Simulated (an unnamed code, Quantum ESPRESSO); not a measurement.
# Work function of Li(100), 7 layers, part 4 of 5

Wanted: work functions and the surface dipole of Li(100), 7 layers at several levels, with their cost.

Quantum ESPRESSO 7.5; plane-wave DFT, PBE, GBRV ultrasoft pseudopotentials; geometry and cross-check by the unnamed code with PAW datasets.

So far. Step 8 (SCF with pw.x: open boundaries by the effective …): The upper level is 2.979 eV against 2.978 eV from the periodic run.

## 9. Self-consistent run: LDA, PseudoDojo norm-conserving

Next, another level on the same atoms.

Level of this step: plane-wave DFT, LDA, PseudoDojo norm-conserving pseudopotentials (Quantum ESPRESSO 7.5).

File dojo-lda.in:

```
&control
  prefix = 'dojo-lda'
  outdir = './out'
  pseudo_dir = './pseudo'
  calculation = 'scf'
  tprnfor = .true.
/
&system
  ibrav = 0
  nat = 7
  ntyp = 1
  ecutwfc = 66
  ecutrho = 264
  occupations = 'smearing'
  smearing = 'mv'
  degauss = 0.02
/
&electrons
  conv_thr = 1e-07
  mixing_beta = 0.4
  electron_maxstep = 120
  mixing_mode = 'local-TF'
/
ATOMIC_SPECIES
  Li  6.9400  Li.dojo-sr-lda-0.4.1-standard.upf
CELL_PARAMETERS angstrom
  3.49000000000000 0.00000000000000 0.00000000000000
  0.00000000000000 3.49000000000000 0.00000000000000
  0.00000000000000 0.00000000000000 26.47000000000000
ATOMIC_POSITIONS crystal
  Li  0.000000000000 0.000000000000 0.306102477872
  Li  0.500000000000 0.500000000000 0.372340348555
  Li  0.000000000000 0.000000000000 0.434076312800
  Li  0.500000000000 0.500000000000 0.500000000000
  Li  0.000000000000 0.000000000000 0.565923687200
  Li  0.500000000000 0.500000000000 0.627659657705
  Li  0.000000000000 0.000000000000 0.693897510521
K_POINTS automatic
  8 8 1 0 0 0
```

On the command line:

```
$ OMP_NUM_THREADS=1 mpirun -n 2 pw.x -nk 2 -in dojo-lda.in > dojo-lda.out
```

The log of the run:

```text
[banner, memory and clock lines left out]
Program PWSCF v.7.5 starts
[citation notice left out]

[...]
Message from routine setup:
[...]
bravais-lattice index     =            0
     lattice parameter (alat)  =       6.5951  a.u.
     unit-cell volume          =    2175.7119 (a.u.)^3
     number of atoms/cell      =            7
     number of atomic types    =            1
     number of electrons       =        21.00
     number of Kohn-Sham states=           15
     kinetic-energy cutoff     =      66.0000  Ry
     charge density cutoff     =     264.0000  Ry
     scf convergence threshold =      1.0E-07
     mixing beta               =       0.4000
     number of iterations used =            8  local-TF  mixing
     Exchange-correlation= SLA  PW   NOGX NOGC
                           (   1   4   0   0   0   0   0)

[...]
PseudoPot. # 1 for Li read from file:
     ./pseudo/Li.dojo-sr-lda-0.4.1-standard.upf
     Pseudo is Norm-conserving, Zval =  3.0
     Generated using ONCVPSP code by D. R. Hamann
     Using radial grid of 1944 points,  4 beta functions with:
                l(1) =   0
                l(2) =   0
                l(3) =   1
                l(4) =   1

     atomic species   valence    mass     pseudopotential
     Li                3.00     6.94000     Li( 1.00)

     16 Sym. Ops., with inversion, found

[...]
number of k points=    15  Marzari-Vanderbilt smearing, width (Ry)=  0.0200
[...]
Dense  grid:   157383 G-vectors     FFT dimensions: (  36,  36, 270)

     Initial potential from superposition of free atoms

     starting charge      20.9674, renormalised to      21.0000

     negative rho (up, down):  2.482E-05 0.000E+00
     Starting wfcs are   14 randomized atomic wfcs +    1 random wfcs

     Self-consistent Calculation

     iteration #  1     ecut=    66.00 Ry     beta= 0.40
     Davidson diagonalization with overlap
     ethr =  1.00E-02,  avg # of iterations =  7.5

     total energy              =     -99.61862289 Ry
     estimated scf accuracy    <       0.74311555 Ry

     iteration #  2     ecut=    66.00 Ry     beta= 0.40
[...]
total energy              =     -99.52854688 Ry
     estimated scf accuracy    <       0.48873534 Ry

     iteration #  3     ecut=    66.00 Ry     beta= 0.40
[...]
total energy              =     -99.55805351 Ry
     estimated scf accuracy    <       0.07769881 Ry

     iteration #  4     ecut=    66.00 Ry     beta= 0.40
[...]
total energy              =     -99.59155819 Ry
     estimated scf accuracy    <       0.32023427 Ry

     iteration #  5     ecut=    66.00 Ry     beta= 0.40
[...]
total energy              =     -99.58354745 Ry
     estimated scf accuracy    <       0.29565712 Ry

     iteration #  6     ecut=    66.00 Ry     beta= 0.40
[...]
total energy              =     -99.56186701 Ry
     estimated scf accuracy    <       0.23225499 Ry

[...]
iteration # 14     ecut=    66.00 Ry     beta= 0.40
[...]
negative rho (up, down):  2.543E-05 0.000E+00

[...]
total energy              =     -99.56292107 Ry
     estimated scf accuracy    <       0.00013948 Ry

     iteration # 15     ecut=    66.00 Ry     beta= 0.40
[...]
negative rho (up, down):  4.042E-06 0.000E+00

[...]
total energy              =     -99.56293438 Ry
     estimated scf accuracy    <       0.00000460 Ry

     iteration # 16     ecut=    66.00 Ry     beta= 0.40
[...]
total energy              =     -99.56293566 Ry
     estimated scf accuracy    <       0.00000016 Ry

     iteration # 17     ecut=    66.00 Ry     beta= 0.40
[...]
End of self-consistent calculation

          k = 0.0000 0.0000 0.0000 ( 19697 PWs)   bands (ev):

   -47.6899 -47.6899 -46.9485 -46.9181 -46.9150 -46.8786 -46.8785  -4.5857
    -4.1589  -3.4343  -2.4844  -1.4464  -0.4817   0.7010   1.7175

          k = 0.0000 0.1250 0.0000 ( 19717 PWs)   bands (ev):

   -47.6897 -47.6897 -46.9478 -46.9175 -46.9150 -46.8788 -46.8787  -4.4434
    -4.0167  -3.2908  -2.3416  -1.3013  -0.3361   0.8317   1.8341

[...]
the Fermi energy is    -1.2126 ev

!    total energy              =     -99.56293576 Ry
     estimated scf accuracy    <       0.00000005 Ry
     smearing contrib. (-TS)   =      -0.00175800 Ry
     internal energy E=F+TS    =     -99.56117775 Ry

     The total energy is F=E-TS. E is the sum of the following terms:
     one-electron contribution =    -389.94647457 Ry
     hartree contribution      =     184.42681671 Ry
     xc contribution           =     -21.87881658 Ry
     ewald contribution        =     127.83729668 Ry

     convergence has been achieved in  17 iterations

     Forces acting on atoms (cartesian axes, Ry/au):

     atom    1 type  1   force =     0.00000000    0.00000000    0.00229234
     atom    2 type  1   force =     0.00000000    0.00000000    0.00044464
     atom    3 type  1   force =     0.00000000    0.00000000    0.00028470
     atom    4 type  1   force =     0.00000000    0.00000000    0.00000000
     atom    5 type  1   force =     0.00000000    0.00000000   -0.00028470
     atom    6 type  1   force =     0.00000000    0.00000000   -0.00044464
     atom    7 type  1   force =     0.00000000    0.00000000   -0.00229234

     Total force =     0.003327     Total SCF correction =     0.000337
     SCF correction compared to forces is large: reduce conv_thr to get better values

[...]
```

This step gave:

| Quantity | Value |
| --- | --- |
| free energy | -1354.6228 eV |
| Fermi energy | -1.213 eV |

## 10. Potential by pp.x

File dojo-lda.pot.in:

```
&inputpp
  prefix = 'dojo-lda'
  outdir = './out'
  filplot = 'dojo-lda.pot.dat'
  plot_num = 11
/
```

On the command line:

```
$ OMP_NUM_THREADS=1 mpirun -n 2 pp.x -in dojo-lda.pot.in > dojo-lda.pot.out
```

Numbers from this step:

```
work function of the upper face                                       : 3.057 eV
slope of the potential above                                          : 0.001095 eV/Å
upper vacuum line continued to the top atoms, over the Fermi level    : 3.051 eV
work function of the lower face                                       : 3.057 eV
slope of the potential below                                          : -7.65e-4 eV/Å
lower vacuum line continued to the bottom atoms, over the Fermi level : 3.053 eV
```

The upper face goes from 2.978 eV (PBE, GBRV) to 3.057 eV, a change of +0.079 eV.

## 11. Self-consistent run: vdW-DF-cx, GBRV ultrasoft

Level of this step: plane-wave DFT, vdW-DF-cx, GBRV ultrasoft pseudopotentials made under PBE (Quantum ESPRESSO 7.5). input_dft overrides the functional of the files.

gbrv-vdw-df-cx.in is the input of step 9 with these lines changed:

```diff
@@ -1,3 +1,3 @@
 &control
-  prefix = 'dojo-lda'
+  prefix = 'gbrv-vdw-df-cx'
   outdir = './out'
@@ -11,4 +11,5 @@
   ntyp = 1
-  ecutwfc = 66
-  ecutrho = 264
+  ecutwfc = 40
+  ecutrho = 200
+  input_dft = 'vdw-df-cx'
   occupations = 'smearing'
@@ -24,3 +25,3 @@
 ATOMIC_SPECIES
-  Li  6.9400  Li.dojo-sr-lda-0.4.1-standard.upf
+  Li  6.9400  li_pbe_v1.4.uspp.F.UPF
 CELL_PARAMETERS angstrom
```

On the command line:

```
$ OMP_NUM_THREADS=1 mpirun -n 2 pw.x -nk 2 -in gbrv-vdw-df-cx.in > gbrv-vdw-df-cx.out
```

The log of the run:

```text
[banner, memory and clock lines left out]
Program PWSCF v.7.5 starts
[citation notice left out]

[...]
Message from routine setup:
[...]
bravais-lattice index     =            0
     lattice parameter (alat)  =       6.5951  a.u.
     unit-cell volume          =    2175.7119 (a.u.)^3
     number of atoms/cell      =            7
     number of atomic types    =            1
     number of electrons       =        21.00
     number of Kohn-Sham states=           15
     kinetic-energy cutoff     =      40.0000  Ry
     charge density cutoff     =     200.0000  Ry
     scf convergence threshold =      1.0E-07
     mixing beta               =       0.4000
     number of iterations used =            8  local-TF  mixing
     Exchange-correlation= VDW-DF-CX
                           (   1   4  27   0   1   0   0)

[...]
PseudoPot. # 1 for Li read from file:
     ./pseudo/li_pbe_v1.4.uspp.F.UPF
     Pseudo is Ultrasoft, Zval =  3.0
     Generated by new atomic code, or converted to UPF format
     Using radial grid of  751 points,  5 beta functions with:
                l(1) =   0
                l(2) =   0
                l(3) =   0
                l(4) =   1
                l(5) =   1
     Q(r) pseudized with 10 coefficients,  rinner =    1.150   1.150   1.150

     atomic species   valence    mass     pseudopotential
     Li                3.00     6.94000     Li( 1.00)

     16 Sym. Ops., with inversion, found

[...]
number of k points=    15  Marzari-Vanderbilt smearing, width (Ry)=  0.0200
[...]
Dense  grid:   103745 G-vectors     FFT dimensions: (  30,  30, 225)

     Smooth grid:    74449 G-vectors     FFT dimensions: (  27,  27, 216)

     Initial potential from superposition of free atoms

     starting charge      17.8448, renormalised to      21.0000

     negative rho (up, down):  1.471E-04 0.000E+00

     %%%%%%%%%%%%%%%%%%%%%%%%%%%%%%%%%%%%%%%%%%%%%%%%%%%%%%%%%%%%%%%%%%%%%%%%
     %                                                                      %
     % You are using vdW-DF, which was implemented by the Thonhauser group. %
     % possible and the two reviews that describe the various versions:     %
     %                                                                      %
     %                                                                      %
     % If you are calculating stress with vdW-DF, please also cite:         %
     %                                                                      %
     %                                                                      %
     %%%%%%%%%%%%%%%%%%%%%%%%%%%%%%%%%%%%%%%%%%%%%%%%%%%%%%%%%%%%%%%%%%%%%%%%

     %%%%%%%%%%%%%%%%%%%%%%%%%%%%%%%%%%%%%%%%%%%%%%%%%%%%%%%%%%%%%%%%%%%%%%%%
     %                                                                      %
     %  vdW-DF NEWS:                                                        %
     %                                                                      %
     %  * vdW-DF3 is now available. DOI: 10.1021/acs.jctc.0c00471           %
     %    use with input_dft = 'vdW-DF3-opt1' or 'vdW-DF3-opt2'             %
     %                                                                      %
     %  * Unscreened and range-separated hybrid vdW-DF-cx functionals       %
     %    DOI: 10.1063/1.4986522 and 10.1088/1361-648X/ac2ad2               %
     %    use with input_dft = 'vdW-DF-cx0'    and 'vdW-DF-ahcx'            %
     %  * Unscreened and range-separated hybrid vdW-DF2-b86r functionals    %
     %    DOI: 10.1063/1.4986522 and DOI: 10.1103/PhysRevX.12.041003        %
     %    use with input_dft = 'vdW-DF2-br0' and 'vdW-DF2-ahbr'             %
     %                                                                      %
     %%%%%%%%%%%%%%%%%%%%%%%%%%%%%%%%%%%%%%%%%%%%%%%%%%%%%%%%%%%%%%%%%%%%%%%%

     Starting wfcs are   35 randomized atomic wfcs

     Self-consistent Calculation

     iteration #  1     ecut=    40.00 Ry     beta= 0.40
     Davidson diagonalization with overlap
     ethr =  1.00E-02,  avg # of iterations =  2.6

     negative rho (up, down):  7.757E-05 0.000E+00

     total energy              =    -101.58498208 Ry
     estimated scf accuracy    <       1.27988955 Ry

     iteration #  2     ecut=    40.00 Ry     beta= 0.40
[...]
negative rho (up, down):  4.605E-06 0.000E+00

[...]
total energy              =    -101.11693374 Ry
     estimated scf accuracy    <       0.72226034 Ry

     iteration #  3     ecut=    40.00 Ry     beta= 0.40
[...]
negative rho (up, down):  1.531E-07 0.000E+00

[...]
total energy              =    -101.15663461 Ry
     estimated scf accuracy    <       0.02708695 Ry

     iteration #  4     ecut=    40.00 Ry     beta= 0.40
[...]
total energy              =    -101.17636432 Ry
     estimated scf accuracy    <       0.00564910 Ry

     iteration #  5     ecut=    40.00 Ry     beta= 0.40
[...]
total energy              =    -101.17614428 Ry
     estimated scf accuracy    <       0.00166251 Ry

     iteration #  6     ecut=    40.00 Ry     beta= 0.40
[...]
total energy              =    -101.17644049 Ry
     estimated scf accuracy    <       0.00014288 Ry

[...]
iteration # 12     ecut=    40.00 Ry     beta= 0.40
[...]
negative rho (up, down):  4.829E-07 0.000E+00

[...]
total energy              =    -101.17636689 Ry
     estimated scf accuracy    <       0.00000107 Ry

     iteration # 13     ecut=    40.00 Ry     beta= 0.40
[...]
negative rho (up, down):  1.579E-05 0.000E+00

[...]
total energy              =    -101.17637301 Ry
     estimated scf accuracy    <       0.00000098 Ry

     iteration # 14     ecut=    40.00 Ry     beta= 0.40
[...]
negative rho (up, down):  7.656E-06 0.000E+00

[...]
total energy              =    -101.17637458 Ry
     estimated scf accuracy    <       0.00000084 Ry

     iteration # 15     ecut=    40.00 Ry     beta= 0.40
[...]
negative rho (up, down):  8.239E-06 0.000E+00

[...]
End of self-consistent calculation

          k = 0.0000 0.0000 0.0000 (  9381 PWs)   bands (ev):

   -48.2416 -48.2416 -47.5194 -47.4931 -47.4905 -47.4691 -47.4690  -4.5788
    -4.1326  -3.3876  -2.4249  -1.3759  -0.4064   0.6958   1.6530

          k = 0.0000 0.1250 0.0000 (  9345 PWs)   bands (ev):

   -48.2414 -48.2414 -47.5188 -47.4925 -47.4902 -47.4694 -47.4693  -4.4327
    -3.9867  -3.2405  -2.2784  -1.2270  -0.2566   0.8415   1.8045

[...]
the Fermi energy is    -1.1160 ev

!    total energy              =    -101.17637560 Ry
     estimated scf accuracy    <       0.00000010 Ry
     smearing contrib. (-TS)   =      -0.00181269 Ry
     internal energy E=F+TS    =    -101.17456291 Ry

     The total energy is F=E-TS. E is the sum of the following terms:
     one-electron contribution =    -390.63887799 Ry
     hartree contribution      =     185.10124655 Ry
     xc contribution           =     -23.47422815 Ry
     ewald contribution        =     127.83729667 Ry

     convergence has been achieved in  15 iterations

     Forces acting on atoms (cartesian axes, Ry/au):

     atom    1 type  1   force =     0.00000000    0.00000000   -0.00238820
     atom    2 type  1   force =     0.00000000    0.00000000   -0.00006518
     atom    3 type  1   force =     0.00000000    0.00000000    0.00076627
     atom    4 type  1   force =     0.00000000    0.00000000    0.00000000
     atom    5 type  1   force =     0.00000000    0.00000000   -0.00076627
     atom    6 type  1   force =     0.00000000    0.00000000    0.00006518
     atom    7 type  1   force =     0.00000000    0.00000000    0.00238820

     Total force =     0.003548     Total SCF correction =     0.000403
     SCF correction compared to forces is large: reduce conv_thr to get better values

[...]
```

This step gave:

| Quantity | Value |
| --- | --- |
| free energy | -1376.5747 eV |
| Fermi energy | -1.116 eV |

(Continued in part 5 of 5.)

[Logs are printed without paths, hosts, clocks, repeated set-up lines and the standing remarks that a program may print on its own settings, such as how far it seeks lower states.]

[Hosts, paths, dates, database ids (printed as entryN), source tags and the programs' standing remarks are cut or masked in the printed files.]

[Maps of the electrostatic potential energy from the unnamed code leave out the sawtooth potential of an applied field or a dipole correction, so their vacuum need not be flat; planar profiles and work functions include it.]
